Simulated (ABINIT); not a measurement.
# SrCl2 (Fm-3m): G0W0 in ABINIT against the k mesh

How does the gap of SrCl2 (Fm-3m) converge in the k mesh?

Main program and level: ABINIT 10.8.3; PBE and many-body steps on it, plane waves.

## 1. Starting point

Symmetry: Fm-3m, No. 225, cubic system. The conventional cell has a = 6.977 Å, b = 6.977 Å, c = 6.977 Å, α = 90.00°, β = 90.00°, γ = 90.00°. Nearest to Sr lie 8 Cl at 3.02 Å. Cl has 4 Sr at 3.02 Å nearest. Farther neighbours and most contacts between anions are not listed.

The cell and positions come from the Crystallography Open Database and are kept as given unless a step says otherwise.

## 2. Empty states on the mesh, 2×2×2 mesh, 157 bands

This step: ABINIT 10.8.3; DFT, PBE, plane waves, norm-conserving pseudopotentials.

The sums over transitions need many empty states on a uniform mesh; this step solves for them.

Input file run.abi:

```
acell 3*1.0 Angstrom
rprim 
  -0.000000000000 3.488350000000 3.488350000000
  3.488350000000 -0.000000000000 3.488350000000
  3.488350000000 3.488350000000 -0.000000000000
ntypat 2
znucl 38 17
natom 3
typat 1 2 2
xred 
  0.000000000000 0.000000000000 0.000000000000
  0.250000000000 0.250000000000 0.250000000000
  0.750000000000 0.750000000000 0.750000000000
pp_dirpath "pseudos"
pseudos "Sr.upf, Cl.upf"
ecut 28
ngkpt 2 2 2
nshiftk 1
shiftk 0 0 0
kptopt 1
chksymbreak 0
irdden 1
istwfk *1
nband 157
prtvol 0
optdriver 6
gwr_task "HDIAGO"
paral_kgb 0
occopt 1
indata_prefix "in"
outdata_prefix "out"
tmpdata_prefix "tmp"
```

Run with:

```
$ OMP_NUM_THREADS=1 mpirun -n 4 abinit run.abi > log
```

Numbers of over 12 decimals in the logs are rounded to 6 here.

The program printed:

```text
.Version 10.8.3 of ABINIT. v10.8.2 released Aug 2026.

 Symmetries : space group Fm -3 m (#225); Bravais cF (face-center cubic)
[... echo of the input left out ...]
== DATASET  1 ==================================================================
-   mpi_nproc: 4, omp_nthreads: 1 (-1 if OMP is not activated)

--- !DatasetInfo
iteration_state: {dtset: 1, }
dimensions: {natom: 3, nkpt: 3, mband: 157, nsppol: 1, nspinor: 1, nspden: 1, mpw: 4088, }
cutoff_energies: {ecut:  28.0, pawecutdg:  -1.0, }
[...]
Indirect band gap semiconductor
 Fundamental gap:     5.343 (eV)
   VBM:     1.668 (eV) at k: [ 5.0000E-01,  5.0000E-01,  0.0000E+00]
   CBM:     7.010 (eV) at k: [ 0.0000E+00,  0.0000E+00,  0.0000E+00]
 Direct gap:         5.512 (eV) at k: [ 5.0000E-01,  5.0000E-01,  0.0000E+00]

== END DATASET(S) ==============================================================
================================================================================

 -outvars: echo values of variables after computation  --------
           etotal      0.0000000000E+00
            nband         157
             nkpt           3
          spgroup         225
 [... the other variables as echoed above ...]

 Calculation completed.
```

It took 50 s on 4 MPI ranks of Arm Neoverse V1, shared host; peak memory 3.4 GiB.

Numbers from this step:

- gap: 5.343 eV
- k of the valence top: 0.5, 0.5, 0
- k of the conduction bottom: 0, 0, 0
- least direct gap: 5.512 eV
- k points computed: 3
- lowest point of the top converged band, above the valence top: 73.8968 eV

On this mesh the gap is 5.343 eV.

The density comes from a self-consistent run that is not shown.

## 3. Empty states on the mesh, 1×1×1 mesh, 50 bands

run.abi: that of step 2 with these lines changed.

```diff
@@ -16,3 +16,3 @@
 ecut 28
-ngkpt 2 2 2
+ngkpt 1 1 1
 nshiftk 1
@@ -21,10 +21,10 @@
 chksymbreak 0
+iscf -2
 irdden 1
 istwfk *1
-nband 157
+nband 50
+nbdbuf 4
+tolwfr 1e-09
+nstep 60
 prtvol 0
-optdriver 6
-gwr_task "HDIAGO"
-paral_kgb 0
-occopt 1
 indata_prefix "in"
```

The program printed:

```text
.Version 10.8.3 of ABINIT. v10.8.2 released Aug 2026.

 Symmetries : space group Fm -3 m (#225); Bravais cF (face-center cubic)
[... echo of the input left out ...]
== DATASET  1 ==================================================================
-   mpi_nproc: 4, omp_nthreads: 1 (-1 if OMP is not activated)
-    --> not optimal distribution: autoparal keyword recommended in input file <--

--- !DatasetInfo
iteration_state: {dtset: 1, }
dimensions: {natom: 3, nkpt: 1, mband: 50, nsppol: 1, nspinor: 1, nspden: 1, mpw: 4015, }
cutoff_energies: {ecut:  28.0, pawecutdg:  -1.0, }
[...]
kpt#   1, nband= 50, wtk=  1.00000, kpt=  0.0000  0.0000  0.0000 (reduced coord)
[...]
0.82285    0.82285    0.82285    0.82559    0.82559    0.82559    0.89117    0.91860
   0.91860    0.91860    0.98057    0.98057    0.99987    1.14419    1.14419    1.14419
   1.18361    1.18368

== END DATASET(S) ==============================================================
================================================================================

 -outvars: echo values of variables after computation  --------
            nband          50
             nkpt           1
          spgroup         225
 [... the other variables as echoed above ...]

 Calculation completed.
```

Run time: 6.9 s. Hardware: 4 MPI ranks; peak memory 0.26 GiB; 27 s of CPU time.

This step gave:

- gap: 5.677 eV
- k of the valence top: 0, 0, 0
- k of the conduction bottom: 0, 0, 0
- least direct gap: 5.677 eV
- k points computed: 1
- lowest point of the top converged band, above the valence top: 29.80 eV

On this mesh the gap is 5.677 eV.

## 4. Empty states on the mesh, 4×4×4 mesh, 50 bands

run.abi: that of step 3 with these lines changed.

```diff
@@ -16,3 +16,3 @@
 ecut 28
-ngkpt 1 1 1
+ngkpt 4 4 4
 nshiftk 1
```

The program printed:

```text
.Version 10.8.3 of ABINIT. v10.8.2 released Aug 2026.

 Symmetries : space group Fm -3 m (#225); Bravais cF (face-center cubic)
[... echo of the input left out ...]
== DATASET  1 ==================================================================
-   mpi_nproc: 4, omp_nthreads: 1 (-1 if OMP is not activated)

--- !DatasetInfo
iteration_state: {dtset: 1, }
dimensions: {natom: 3, nkpt: 8, mband: 50, nsppol: 1, nspinor: 1, nspden: 1, mpw: 4088, }
cutoff_energies: {ecut:  28.0, pawecutdg:  -1.0, }
[...]
0.82285    0.82285    0.82285    0.82559    0.82559    0.82559    0.89117    0.91860
   0.91860    0.91860    0.98057    0.98057    0.99987    1.14419    1.14419    1.14419
   1.18361    1.18368
 prteigrs : prtvol=0 or 1, do not print more k-points.

== END DATASET(S) ==============================================================
================================================================================

 -outvars: echo values of variables after computation  --------
            nband          50
             nkpt           8
          spgroup         225
 [... the other variables as echoed above ...]

 Calculation completed.
```

Wall time 12 s (4 MPI ranks); peak memory 0.29 GiB; 50 s of CPU time.

This step gave:

* gap: 5.343 eV
* k of the valence top: 0.5, 0.5, 0
* k of the conduction bottom: 0, 0, 0
* least direct gap: 5.512 eV
* k points computed: 8
* lowest point of the top converged band, above the valence top: 26.94 eV

On this mesh the gap is 5.343 eV.

## 5. Screening, 1×1×1 mesh, 46 bands, screening to 106.1 eV

The RPA dielectric matrix is built and inverted for each q.

This step: RPA screening on PBE, plane waves, norm-conserving pseudopotentials.

run.abi: that of step 4 with these lines changed.

```diff
@@ -16,3 +16,3 @@
 ecut 28
-ngkpt 4 4 4
+ngkpt 1 1 1
 nshiftk 1
@@ -21,10 +21,11 @@
 chksymbreak 0
-iscf -2
-irdden 1
 istwfk *1
-nband 50
-nbdbuf 4
-tolwfr 1e-09
-nstep 60
-prtvol 0
+occopt 1
+irdwfk 1
+optdriver 3
+nband 46
+ecuteps 3.9
+inclvkb 2
+awtr 1
+symchi 1
 indata_prefix "in"
```

The program printed:

```text
.Version 10.8.3 of ABINIT. v10.8.2 released Aug 2026.

 Symmetries : space group Fm -3 m (#225); Bravais cF (face-center cubic)
[... echo of the input left out ...]
== DATASET  1 ==================================================================
-   mpi_nproc: 4, omp_nthreads: 1 (-1 if OMP is not activated)

--- !DatasetInfo
iteration_state: {dtset: 1, }
dimensions: {natom: 3, nkpt: 1, mband: 46, nsppol: 1, nspinor: 1, nspden: 1, mpw: 4015, }
cutoff_energies: {ecut:  28.0, pawecutdg:  -1.0, }
electrons: {nelect:   2.40000000E+01, charge:   0.00000000E+00, occopt:   1.00000000E+00, tsmear:   1.00000000E-02, }

 SCREENING: Calculation of the susceptibility and dielectric matrices

 Based on a program developped by R.W. Godby, V. Olevano, G. Onida, and L. Reining.
 Incorporated in ABINIT by V. Olevano, G.-M. Rignanese, and M. Torrent.
.Using double precision arithmetic ; gwpc =  8

[... cell and pseudopotentials left out ...]
--------------------------------------------------------------------------------

 ==== K-mesh for the wavefunctions ====
 Number of points in the irreducible wedge :     1
[... list of points left out ...]
 Together with 48 symmetry operations and time-reversal symmetry
 yields     1 points in the full Brillouin Zone.

 ==== Q-mesh for the screening function ====
 Number of points in the irreducible wedge :     1
[... list of points left out ...]
 Together with 48 symmetry operations and time-reversal symmetry
 yields     1 points in the full Brillouin Zone.

 setmesh: FFT mesh size selected  =    32x   32x   32
          total number of points  =        32768

 vcoul_init : cutoff-mode = AUXILIARY_FUNCTION
 q-points for optical limit:   1
     1)      0.000010    0.000020    0.000030

- screening: taking advantage of time-reversal symmetry
- Maximum band index for partially occupied states nbvw = 12
- Remaining bands to be divided among processors   nbcw = 34
- Number of bands treated by each node ~8

 Number of electrons calculated from density =   24.0000; Expected =   24.0000
 average of density, n =  0.041891
 r_s =    1.7862
 omega_plasma =   19.7432 [eV]

 calculating chi0 at frequencies [eV] :
  1    0.000000E+00    0.000000E+00
  2    0.000000E+00    1.974321E+01

--------------------------------------------------------------------------------
  q-point number  1        q = ( 0.000000, 0.000000, 0.000000) [r.l.u.]
--------------------------------------------------------------------------------
[... chi0 elements left out ...]
 For q-point:  0.000010 0.000020 0.000030
  dielectric constant =   4.4956
  dielectric constant without local fields =   5.1060

  Average fulfillment of the sum rule on Im[epsilon] for q-point    1 :     48.88  [%]
[... wings left out ...]
== END DATASET(S) ==============================================================
================================================================================

 -outvars: echo values of variables after computation  --------
           etotal      0.0000000000E+00
            nband          46
             nkpt           1
          spgroup         225
 [... the other variables as echoed above ...]

 Calculation completed.
```

The job ended after 2.5 s (4 MPI ranks; peak memory 0.11 GiB).

Numbers from this step:

| Quantity | Value |
| --- | --- |
| ε∞ with local fields, on this mesh, along the program's q direction | 4.496 |
| the same without local fields | 5.106 |
| plasma frequency | 19.74 eV |
| plane waves in the screening matrix | 181 |

Local fields lower ε∞ by 12 %. On a Γ-centred mesh this coarse the value itself is usually too large, while a short band sum pulls it down.

## 6. 1×1×1

This step: G0W0 on PBE, plane waves, norm-conserving pseudopotentials.

run.abi: that of step 5 with these lines changed.

```diff
@@ -24,8 +24,15 @@
 irdwfk 1
-optdriver 3
+optdriver 4
 nband 46
+gwcalctyp 0
+ecutsigx 28
+symsigma 1
+nkptgw 1
+kptgw 
+  0.0000000000 0.0000000000 0.0000000000
+bdgw 
+  10 15
 ecuteps 3.9
-inclvkb 2
-awtr 1
-symchi 1
+irdscr 1
+ppmodel 1
 indata_prefix "in"
```

The program printed:

```text
.Version 10.8.3 of ABINIT. v10.8.2 released Aug 2026.

 Symmetries : space group Fm -3 m (#225); Bravais cF (face-center cubic)
[... echo of the input left out ...]
== DATASET  1 ==================================================================
-   mpi_nproc: 4, omp_nthreads: 1 (-1 if OMP is not activated)

--- !DatasetInfo
iteration_state: {dtset: 1, }
dimensions: {natom: 3, nkpt: 1, mband: 46, nsppol: 1, nspinor: 1, nspden: 1, mpw: 4015, }
cutoff_energies: {ecut:  28.0, pawecutdg:  -1.0, }
electrons: {nelect:   2.40000000E+01, charge:   0.00000000E+00, occopt:   1.00000000E+00, tsmear:   1.00000000E-02, }

 SIGMA: Calculation of the GW corrections

 Based on a program developped by R.W. Godby, V. Olevano, G. Onida, and L. Reining.
 Incorporated in ABINIT by V. Olevano, G.-M. Rignanese, and M. Torrent.
.Using double precision arithmetic ; gwpc =  8

[... cell and pseudopotentials left out ...]
--------------------------------------------------------------------------------

 ==== K-mesh for the wavefunctions ====
 Number of points in the irreducible wedge :     1
[... list of points left out ...]
 Together with 48 symmetry operations and time-reversal symmetry
 yields     1 points in the full Brillouin Zone.

 ==== Q-mesh for screening function ====
 Number of points in the irreducible wedge :     1
[... list of points left out ...]
 Together with 48 symmetry operations and time-reversal symmetry
 yields     1 points in the full Brillouin Zone.

 vcoul_init : cutoff-mode = AUXILIARY_FUNCTION
 q-points for optical limit:   1
     1)      0.000010    0.000020    0.000030
 setmesh: FFT mesh size selected  =    45x   45x   45
          total number of points  =        91125

 Number of electrons calculated from density =   24.0000; Expected =   24.0000
 average of density, n =  0.041891
 r_s =    1.7862
 omega_plasma =   19.7432 [eV]

 === KS Band Gaps ===
  >>>> For spin  1
   Minimum direct gap =   5.6770 [eV], located at k-point      :   0.0000  0.0000  0.0000
   Fundamental gap    =   5.6770 [eV], Top of valence bands at :   0.0000  0.0000  0.0000
                                       Bottom of conduction at :   0.0000  0.0000  0.0000
 SIGMA fundamental parameters:
 PLASMON POLE MODEL  1
 number of plane-waves for SigmaX                 4015
 number of plane-waves for SigmaC and W            181
 number of plane-waves for wavefunctions          4015
 number of bands                                    46
 number of independent spin polarizations            1
 number of spinorial components                      1
 number of k-points in IBZ                           1
 number of q-points in IBZ                           1
 number of symmetry operations                      48
 number of k-points in BZ                            1
 number of q-points in BZ                            1
 number of frequencies for dSigma/dE                 9
 frequency step for dSigma/dE [eV]                0.25
 number of omega for Sigma on real axis              0
 max omega for Sigma on real axis  [eV]           0.00
 zcut for avoiding poles [eV]                     0.10

 EPSILON^-1 parameters (SCR file):
 dimension of the eps^-1 matrix on file            181
 dimension of the eps^-1 matrix used               181
 number of plane-waves for wavefunctions          4015
 number of bands                                    46
 number of q-points in IBZ                           1
 number of frequencies                               2
 number of real frequencies                          1
 number of imag frequencies                          1

 matrix elements of self-energy operator (all in [eV])

 Perturbative Calculation

--- !SelfEnergy_ee
iteration_state: {dtset: 1, }
kpoint     : [   0.000,    0.000,    0.000, ]
spin       : 1
KS_gap     :    5.677
QP_gap     :    6.786
Delta_QP_KS:    1.109
data: !SigmaeeData |
     Band     E0 <VxcDFT>   SigX SigC(E0)      Z dSigC/dE  Sig(E)    E-E0       E
       10   1.333 -14.514 -19.679   4.183   0.772  -0.295 -15.273  -0.759   0.575
       11   1.333 -14.514 -19.679   4.183   0.772  -0.295 -15.273  -0.759   0.575
       12   1.333 -14.514 -19.679   4.183   0.772  -0.295 -15.273  -0.759   0.575
       13   7.010  -7.566  -2.924  -4.211   0.810  -0.234  -7.216   0.350   7.361
       14   7.776  -9.635  -4.218  -3.938   0.810  -0.234  -8.436   1.199   8.975
       15   7.776  -9.635  -4.218  -3.938   0.810  -0.234  -8.436   1.199   8.975

 New Fermi energy :        1.458078E-01 Ha ,    3.967633E+00 eV

 === QP Band Gaps ===
  >>>> For spin  1
   Minimum direct gap =   6.7858 [eV], located at k-point      :   0.0000  0.0000  0.0000
   Fundamental gap    =   6.7858 [eV], Top of valence bands at :   0.0000  0.0000  0.0000
                                       Bottom of conduction at :   0.0000  0.0000  0.0000

== END DATASET(S) ==============================================================
================================================================================

 -outvars: echo values of variables after computation  --------
           etotal      0.0000000000E+00
            nband          46
             nkpt           1
          spgroup         225
 [... the other variables as echoed above ...]

 Calculation completed.
```

Elapsed: 2.6 s, on 4 MPI ranks; peak memory 0.13 GiB.

Numbers from this step:

| Property | Result |
| --- | --- |
| G0W0 gap on the points computed | 6.786 eV |
| starting gap on the mesh | 5.677 eV |
| k of the valence top | 0, 0, 0 |
| k of the conduction bottom | 0, 0, 0 |
| Z at the valence top | 0.772 |
| Z at the conduction bottom | 0.81 |
| least direct G0W0 gap on the computed points | 6.786 eV |

## 7. Screening, 2×2×2 mesh, 46 bands, screening to 106.1 eV

This step: RPA screening on PBE, plane waves, norm-conserving pseudopotentials.

run.abi: that of step 6 with these lines changed.

```diff
@@ -16,3 +16,3 @@
 ecut 28
-ngkpt 1 1 1
+ngkpt 2 2 2
 nshiftk 1
@@ -24,15 +24,8 @@
 irdwfk 1
-optdriver 4
+optdriver 3
 nband 46
-gwcalctyp 0
-ecutsigx 28
-symsigma 1
-nkptgw 1
-kptgw 
-  0.0000000000 0.0000000000 0.0000000000
-bdgw 
-  10 15
 ecuteps 3.9
-irdscr 1
-ppmodel 1
+inclvkb 2
+awtr 1
+symchi 1
 indata_prefix "in"
```

The program printed:

```text
.Version 10.8.3 of ABINIT. v10.8.2 released Aug 2026.

 Symmetries : space group Fm -3 m (#225); Bravais cF (face-center cubic)
[... echo of the input left out ...]
== DATASET  1 ==================================================================
-   mpi_nproc: 4, omp_nthreads: 1 (-1 if OMP is not activated)

--- !DatasetInfo
iteration_state: {dtset: 1, }
dimensions: {natom: 3, nkpt: 3, mband: 46, nsppol: 1, nspinor: 1, nspden: 1, mpw: 4088, }
cutoff_energies: {ecut:  28.0, pawecutdg:  -1.0, }
electrons: {nelect:   2.40000000E+01, charge:   0.00000000E+00, occopt:   1.00000000E+00, tsmear:   1.00000000E-02, }

 SCREENING: Calculation of the susceptibility and dielectric matrices

 Based on a program developped by R.W. Godby, V. Olevano, G. Onida, and L. Reining.
 Incorporated in ABINIT by V. Olevano, G.-M. Rignanese, and M. Torrent.
.Using double precision arithmetic ; gwpc =  8

[... cell and pseudopotentials left out ...]
--------------------------------------------------------------------------------

 ==== K-mesh for the wavefunctions ====
 Number of points in the irreducible wedge :     3
[... list of points left out ...]
 Together with 48 symmetry operations and time-reversal symmetry
 yields     8 points in the full Brillouin Zone.

 ==== Q-mesh for the screening function ====
 Number of points in the irreducible wedge :     3
[... list of points left out ...]
 Together with 48 symmetry operations and time-reversal symmetry
 yields     8 points in the full Brillouin Zone.

 setmesh: FFT mesh size selected  =    32x   32x   32
          total number of points  =        32768

 vcoul_init : cutoff-mode = AUXILIARY_FUNCTION
 q-points for optical limit:   1
     1)      0.000010    0.000020    0.000030

- screening: taking advantage of time-reversal symmetry
- Maximum band index for partially occupied states nbvw = 12
- Remaining bands to be divided among processors   nbcw = 34
- Number of bands treated by each node ~8

 Number of electrons calculated from density =   24.0000; Expected =   24.0000
 average of density, n =  0.041891
 r_s =    1.7862
 omega_plasma =   19.7432 [eV]

 calculating chi0 at frequencies [eV] :
  1    0.000000E+00    0.000000E+00
  2    0.000000E+00    1.974321E+01

--------------------------------------------------------------------------------
  q-point number  1        q = ( 0.000000, 0.000000, 0.000000) [r.l.u.]
--------------------------------------------------------------------------------
[... chi0 elements left out ...]
 For q-point:  0.000010 0.000020 0.000030
  dielectric constant =   2.8877
  dielectric constant without local fields =   3.3975

  Average fulfillment of the sum rule on Im[epsilon] for q-point    1 :     48.96  [%]
[... wings left out ...]
  q-point number  2        q = ( 0.500000, 0.000000, 0.000000) [r.l.u.]
--------------------------------------------------------------------------------
[... chi0 elements left out ...]
  Average fulfillment of the sum rule on Im[epsilon] for q-point    2 :     61.62  [%]

 [... 1 further q-points ...]
```

It took 3.5 s on 4 MPI ranks; peak memory 0.49 GiB.

Numbers from this step:

```
ε∞ with local fields, on this mesh, along the program's q direction : 2.888
the same without local fields                                       : 3.397
plasma frequency                                                    : 19.74 eV
plane waves in the screening matrix                                 : 181
```

[end of part 1 of 2]

[Paths, hosts, dates, memory and timing lines, banners, echoed tables and standing remarks are left out of the program output.]

[Logs are printed without paths, hosts, clocks, repeated set-up lines and the standing remarks that a program may print on its own settings, such as how far it seeks lower states.]

[Runs of the session that timed out or met a known fault of the program may be left out.]

[Hosts, paths, dates, database ids (printed as entryN), source tags and the programs' standing remarks are cut or masked in the printed files.]

[G0W0 gaps are taken among the corrected bands and points alone; a level outside them can change the order at an edge.]

[Where the unnamed code stands beside ABINIT at settings called matched, ABINIT's density can come from a denser mesh and the files from another edition; pairs whose starting gaps differed by over 0.03 eV were left out, so agreement reads better than it is.]
